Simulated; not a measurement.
## Where V_Zn puts its levels in the gap of ZnS (F-43m)

Charge states of V_Zn in ZnS (F-43m), set against the band edges. Model: a cell of 54 host atoms with 1 Zn taken out.

Program: an electronic-structure code. Level of theory: place-levels on r2SCAN runs: charge-transition levels and formation energies with image-charge correction and potential alignment at the atomic sites; PAW set soft_1. Results are calculated unless marked as measured.

The experiments to compare with:

“Electronic, vibrational, and thermodynamic properties of ZnS (zincblende and rocksalt structure)” (2009, arxiv:0911.5022) quotes from earlier work for ZnS, zincblende (literature value, sample not described, 19 K): band gap (direct gap E0 at Gamma) 3.85 eV [literature value at 19 K; includes electron-phonon renormalization, which the paper puts …].

## Step 1: Starting point

The cell holds 53 atoms: 26 Zn and 27 S. Its edges and angles: a = 11.435 Å, b = 11.435 Å, c = 11.435 Å, α = 60.0°, β = 60.0°, γ = 60.0°. It derives from ZnS (space group F-43m). Nearest the centre at fractional (0.667, 0.333, 0.667): S22 at 2.33 Å, S40 at 2.33 Å, S28 at 2.33 Å, S24 at 2.33 Å, Zn50 at 3.81 Å, Zn43 at 3.81 Å, Zn35 at 3.81 Å, Zn11 at 3.81 Å.

Known beforehand: the electronic dielectric constant, 6.09, and the static one, 9.21, computed on the host (DFPT, PBEsol, on the r2SCAN cell), and a cell off the functional's own equilibrium shifts the ionic part.

The cell's shortest repeat is 11.4 Å.

## Step 2: What was run first

Levels follow from differences of total energies between charge states, each relaxed by itself.

Each atom starts 0.05 Å or so off its site in a random direction: a symmetric start keeps its symmetry, and would miss off-centre moves and Jahn–Teller distortions. Forces are taken at one point at (¼, ¼, ¼). The cell holds 2 electrons more than the neutral one, with a uniform background that keeps it neutral on the whole.

The sampling was tested on the host first: at the k-points planned (1x1x1 shifted 0.25 0.25 0.25) its energy lies 0.049 eV an atom from the dense-mesh value, so the final energies take a denser sampling.

One of the inputs; charge, spin and start change from state to state.

qm2.relax/input.yaml

```yaml
crystal:
  lattice:
    - [0.0, 8.08548368, 8.08548368]
    - [8.08548368, 0.0, 8.08548368]
    - [8.08548368, 8.08548368, 0.0]
  atoms:
    - { symbol: Zn, position: [0.0, 0.0, 0.0] }
    - { symbol: S, position: [0.25, 0.25, 0.25] }
[... 2 atom lines left out ...]
    - { symbol: Zn, position: [0.0, 0.0, 0.66666667] }
    - { symbol: S, position: [0.25, 0.25, 0.91666667] }
[... 2 atom lines left out ...]
    - { symbol: Zn, position: [0.0, 0.33333333, 0.33333333] }
    - { symbol: S, position: [0.25, 0.58333333, 0.58333333] }
    - { symbol: Zn, position: [0.0, 0.33333333, 0.66666667] }
[... 10 atom lines left out ...]
    - { symbol: S, position: [0.58333333, 0.25, 0.58333333] }
[... 1 atom line left out ...]
    - { symbol: S, position: [0.58333333, 0.25, 0.91666667] }
    - { symbol: Zn, position: [0.33333333, 0.33333333, 0.0] }
[... 2 atom lines left out ...]
    - { symbol: S, position: [0.58333333, 0.58333333, 0.58333333] }
    - { symbol: Zn, position: [0.33333333, 0.33333333, 0.66666667] }
[... 5 atom lines left out ...]
    - { symbol: Zn, position: [0.33333333, 0.66666667, 0.66666667] }
    - { symbol: S, position: [0.58333333, 0.91666667, 0.91666667] }
    - { symbol: Zn, position: [0.66666667, 0.0, 0.0] }
[... 2 atom lines left out ...]
    - { symbol: S, position: [0.91666667, 0.25, 0.58333333] }
    - { symbol: Zn, position: [0.66666667, 0.0, 0.66666667] }
[... 1 atom line left out ...]
    - { symbol: Zn, position: [0.66666667, 0.33333333, 0.0] }
    - { symbol: S, position: [0.91666667, 0.58333333, 0.25] }
    - { symbol: Zn, position: [0.66666667, 0.33333333, 0.33333333] }
[... 4 atom lines left out ...]
    - { symbol: Zn, position: [0.66666667, 0.66666667, 0.33333333] }
[... 1 atom line left out ...]
    - { symbol: Zn, position: [0.66666667, 0.66666667, 0.66666667] }
    - { symbol: S, position: [0.91666667, 0.91666667, 0.91666667] }
  host:
    repeats: [3, 3, 3]
    atoms:
      - { symbol: Zn, position: [0.0, 0.0, 0.0] }
      - { symbol: S, position: [0.75, 0.75, 0.75] }
total_charge: -2
basis:
  ecutwfc: 500
  xc_grid: 2
hamiltonian:
  xc: r2scan
  pseudopotentials: { kind: paw, paw: { folder: soft_1 } }
kpoints:
  mp_grid: { grid: [1, 1, 1], shift: [0.25, 0.25, 0.25] }
scf:
  occupations: { method: fixed }
  max_iter: 100
output:
  forces: true
  charged_corrections:
    epsilon: 6.09
    static_epsilon: 9.21
    defect_position: [0.666667, 0.333333, 0.666667]
relax:
  f_tol: 0.02
  max_steps: 80
  random_displacement: { amplitude: 0.05, seed: 2652 }
checkpoint:
  write: "../qm2.relax.run"
  compress: false
  write_wavefunctions: true
  write_every: 100000
```

Run with:

```sh
dft run input.yaml --threads 4 --pin off --max-ram 15073MiB --backend cpu --events-out ev --progress --plain --runs-dir out
```

Defect states can disperse in a cell of this size, so the energy is taken again at a 2×2×2 shifted mesh, on the relaxed structure.

The run of this state that the levels use, under r2SCAN:

qm2.point/input.yaml

```yaml
crystal:
  checkpoint: "../qm2.relax.run"
  host: checkpoint
total_charge: -2
basis:
  ecutwfc: 500
  xc_grid: 2
hamiltonian:
  xc: r2scan
  pseudopotentials: { kind: paw, paw: { folder: soft_1 } }
kpoints:
  mp_grid: { grid: [2, 2, 2], shift: [0.5, 0.5, 0.5] }
scf:
  occupations: { method: fermi_dirac, width: 0.01 }
  max_iter: 100
output:
  forces: true
  eigenvalues: true
  charged_corrections:
    epsilon: 6.09
    static_epsilon: 9.21
    defect_position: [0.666667, 0.333333, 0.666667]
  eigenstates: { localisation: true }
  populations: true
checkpoint:
  read: "../qm2.relax.run"
  write: "../qm2.point.run"
  compress: false
  write_wavefunctions: false
  write_every: 100000
```

Relaxations under r2SCAN at one point at (¼, ¼, ¼); times on 4 threads of Arm Neoverse V2, shared host:

```
charge  moment (μB)  occupations    outcome  steps  largest displacement against the far atoms (Å)     time
    −2            0        fixed  converged      5                                            0.11  2.8 min
    −1            1        fixed  converged      6                                            0.13   16 min
     0            0        fixed  converged      8                                            0.15    7 min
     0            2        fixed  converged      6                                            0.16  9.2 min
    +1            1        fixed  converged     19                                            0.17   36 min
    +1            3        fixed  converged      6                                            0.16  8.2 min
```

Single points under r2SCAN at a 2×2×2 shifted mesh; times on 4 threads of Arm Neoverse V2, shared host:

```
charge  moment (μB)  occupations    outcome     time
    −2            0  fermi-dirac  converged  2.8 min
    −1            1  fermi-dirac  converged    8 min
     0            0  fermi-dirac  converged  4.6 min
     0            2  fermi-dirac  converged  8.6 min
    +1            1  fermi-dirac  converged  7.4 min
    +1            3  fermi-dirac  converged  7.8 min
```

Distances (Å) from the ideal centre to the nearest atoms after relaxation with r2SCAN:

```
charge  moment (μB)      1.      2.      3.      4.       5.       6.
    −2            0  S 2.23  S 2.28  S 2.28  S 2.29  Zn 3.73  Zn 3.73
    −1            1  S 2.21  S 2.26  S 2.36  S 2.36  Zn 3.73  Zn 3.73
     0            0  S 2.19  S 2.34  S 2.34  S 2.34  Zn 3.73  Zn 3.73
     0            2  S 2.18  S 2.38  S 2.38  S 2.38  Zn 3.72  Zn 3.73
    +1            1  S 2.17  S 2.38  S 2.38  S 2.38  Zn 3.72  Zn 3.73
    +1            3  S 2.37  S 2.38  S 2.38  S 2.49  Zn 3.78  Zn 3.78
```

## Step 3: Placing the levels, r2SCAN

A charged cell interacts with its images and the background, and its potential has another zero than the host's. place-levels removes the first by a point-charge model, screened by the static dielectric constant since the ions have relaxed around the charge, and the second by comparing potentials at atoms far from the defect.

The host is a run of the defect-free crystal in the same cutoffs, grids and k-points, so that basis and sampling errors cancel in part in the differences. The host is run in a cell of 2 atoms on a matching mesh. Its band edges are searched through the zone by a band path, so the gap is smaller than, or equal to, that on the mesh. Chemical potentials are energies per atom of Zn (hcp), run with the same functional and cutoff.

levels.point.yaml

```yaml
host:
  run: host.point.run
states: [qm2.point.run, qm1_M1.point.run, q0.point.run, q0_M2.point.run, qp1_M1.point.run, qp1_M3.point.run]
geometry_from:
  qm2.point.run: qm2.relax.run
  qm1_M1.point.run: qm1_M1.relax.run
  q0.point.run: q0.relax.run
  q0_M2.point.run: q0_M2.relax.run
  qp1_M1.point.run: qp1_M1.relax.run
  qp1_M3.point.run: qp1_M3.relax.run
  host.point.run: host.relax.run
chemical_potentials:
  Zn:
    energy: -3325.676395
    dataset: "<sha256 of the dataset>"
epsilon: 6.09
static_epsilon: 9.21
vertical:
  - { from: qm2.point.run, to: qm2.point_neutral.run }
  - { from: qm1_M1.point.run, to: qm1_M1.point_neutral.run }
  - { from: qp1_M1.point.run, to: qp1_M1.point_neutral.run }
  - { from: qp1_M3.point.run, to: qp1_M3.point_neutral.run }
```

Run with:

```sh
dft place-levels levels.point.yaml -- --threads 4 --pin off --max-ram 15073MiB
```

Numbers of over 12 decimals in the logs are rounded to 6 here.

The log of the run:

```text
[... repeated set-up lines and file paths are left out, and long positions are rounded to six places ...]
(+1/0) 0.000 eV above the valence edge (-0.165 eV without the band-filling correction), 2.696 eV under the conduction edge
(0/-1) 0.233 eV above the valence edge, 2.462 eV under the conduction edge
(-1/-2) 0.683 eV above the valence edge, 2.013 eV under the conduction edge
formation energy of charge +1: +4.627 eV with the Fermi level at the valence edge
formation energy of charge 0: +4.627 eV with the Fermi level at the valence edge
formation energy of charge -1: +4.861 eV with the Fermi level at the valence edge
formation energy of charge -2: +5.544 eV with the Fermi level at the valence edge
vertical -2 to 0: no energy, since no alignment is typed
  the change from vertical[0].from (qm2.point.run) to vertical[0].to (qm2.point_neutral.run): by its potential at epsilon 6.09 it stands at 0.598 0.264 0.598, with an rms radius of about 4.1 Å (2.3 2.3 2.3 Å across the planes of the cell's vectors); [...]
vertical -1 to 0: no energy, since no alignment is typed
  the change from vertical[1].from (qm1_M1.point.run) to vertical[1].to (qm1_M1.point_neutral.run): by its potential at epsilon 6.09 it stands at 0.586 0.234 0.571, with an rms radius of about 4.5 Å (2.7 2.6 2.6 Å across the planes of the cell's vectors); [...]
vertical +1 to 0: no energy, since no alignment is typed
  the change from vertical[2].from (qp1_M1.point.run) to vertical[2].to (qp1_M1.point_neutral.run): by its spins about the atoms it stands at 0.594 0.263 0.596, with an rms radius of about 2.3 Å (1.3 1.4 1.4 Å across the planes of the cell's vectors); [...]
vertical +1 to 0: no energy, since no alignment is typed
  the change from vertical[3].from (qp1_M3.point.run) to vertical[3].to (qp1_M3.point_neutral.run): by its potential at epsilon 6.09 it stands at 0.614 0.281 0.614, with an rms radius of about 3.3 Å (1.9 1.9 1.9 Å across the planes of the cell's vectors); [...]
  edges by r2scan, gap 2.696 eV; the host is sampled to repeats of 22.87 Å
  the defect's cells are sampled to repeats of 22.87 Å, like sampling
  charge +1: -110978.3308 eV with its correction of -0.240 eV, at epsilon 9.21, aligned at sites: -0.4614 eV, mean over 19 atomic sites at or beyond 5.72 Å from the defect at [0.6667, 0.3333, 0.6667], with +0.000000 for the charge's moments and without [...]
  states[4] (qp1_M1.point.run): levels filled in part (TS 0.005 eV): its energy is of no whole electron's
  charge 0: +0.000 eV for its dipole among its images, +0.000 omitted
  charge -1: -110967.0781 eV with its correction of +0.484 eV, at epsilon 9.21, aligned at sites: -0.2619 eV, mean over 19 atomic sites at or beyond 5.72 Å from the defect at [0.6667, 0.3333, 0.6667], with +0.000000 for the charge's moments and without [...]
  states[1] (qm1_M1.point.run): levels filled in part (TS 0.004 eV): its energy is of no whole electron's
  charge -2: -110960.8031 eV with its correction of +1.263 eV, at epsilon 9.21, aligned at sites: -0.1884 eV, mean over 19 atomic sites at or beyond 5.72 Å from the defect at [0.6667, 0.3333, 0.6667], with +0.000000 for the charge's moments and without [...]
  charge +1: states[5] (qp1_M3.point.run) stands 0.082 eV higher, with a moment of 3.00 μB against 1.00
  states[5] (qp1_M3.point.run): levels filled in part (TS 0.005 eV): its energy is of no whole electron's
  charge 0: states[2] (q0.point.run) stands 0.038 eV higher, with a moment of 0.00 μB against 2.00
  states[2] (q0.point.run): levels filled in part (TS 0.015 eV): its energy is of no whole electron's
  of states[4] (qp1_M1.point.run): a band-filling correction moves a carrier to the host's band edge, which changes its energy by -0.165 eV; [...]
  of states[3] (q0_M2.point.run): its alignment with the host at atomic sites is doubtful: the mean over the far sites moves by -0.1554 eV from their farther parts to their nearer, more than 0.05 eV. [...]
  of states[1] (qm1_M1.point.run): it parts from the run at its places by a charge that spreads by about 2.7 Å along one vector (1.6 Å or more is wide), by its potential at epsilon 6.09, taken for that of held ions (one typed too small widens it), where the [...]
  of states[0] (qm2.point.run): it parts from the run at its places by a charge that spreads by about 2.3 Å along one vector (1.6 Å or more is wide), by its potential at epsilon 6.09, taken for that of held ions (one typed too small widens it), where the cell [...]
  of states[5] (qp1_M3.point.run): it parts from the run at its places by a charge that spreads by about 1.9 Å along one vector (1.6 Å or more is wide), by its potential at epsilon 6.09, taken for that of held ions (one typed too small widens it), where the [...]
  of states[2] (q0.point.run): its alignment with the host at atomic sites is doubtful: the mean over the far sites moves by -0.0848 eV from their farther parts to their nearer, more than 0.05 eV. [...]
  of vertical[0].from (qm2.point.run): it parts from the run at its places by a charge that spreads by about 2.3 Å along one vector (1.6 Å or more is wide), by its potential at epsilon 6.09, taken for that of held ions (one typed too small widens it), where [...]
  vertical[0].to (qm2.point_neutral.run): levels filled in part (TS 0.016 eV): its energy is of no whole electron's
  vertical[1].from (qm1_M1.point.run): levels filled in part (TS 0.004 eV): its energy is of no whole electron's
  of vertical[1].from (qm1_M1.point.run): stability_check_not_made; [...]
  vertical[1].to (qm1_M1.point_neutral.run): levels filled in part (TS 0.014 eV): its energy is of no whole electron's
  vertical[2].from (qp1_M1.point.run): levels filled in part (TS 0.005 eV): its energy is of no whole electron's
  of vertical[2].from (qp1_M1.point.run): stability_check_not_made
  vertical[2].to (qp1_M1.point_neutral.run): levels filled in part (TS 0.014 eV): its energy is of no whole electron's
  vertical[3].from (qp1_M3.point.run): levels filled in part (TS 0.005 eV): its energy is of no whole electron's
  of vertical[3].from (qp1_M3.point.run): its moments are held at its close (magnetization.spin_locking), by a field of 0.082 eV a Bohr magneton, and its energy and levels are of the state that this holds: a run that lets them go can end lower; [...]
  vertical[3].to (qp1_M3.point_neutral.run): levels filled in part (TS 0.019 eV): its energy is of no whole electron's
```

The job ended after 0.52 s (4 threads of Arm Neoverse V2, shared host).

(Continued in part 2 of 2.)

[Logs are printed without paths, hosts, clocks, repeated set-up lines and the standing remarks that a program may print on its own settings, such as how far it seeks lower states.]

[Hosts, paths, dates, database ids (printed as entryN), source tags and the programs' standing remarks are cut or masked in the printed files.]

[Where a table of states has a column of steps, it counts the stored structures, which are thinned; the runs took as many ionic steps or more.]

[A defect's name tells the site on which it was built; relaxed atoms can leave that site.]

[For some hosts the program warned that the k-mesh of the response run may be too coarse for force constants and the static dielectric constant; such warnings are not shown here.]
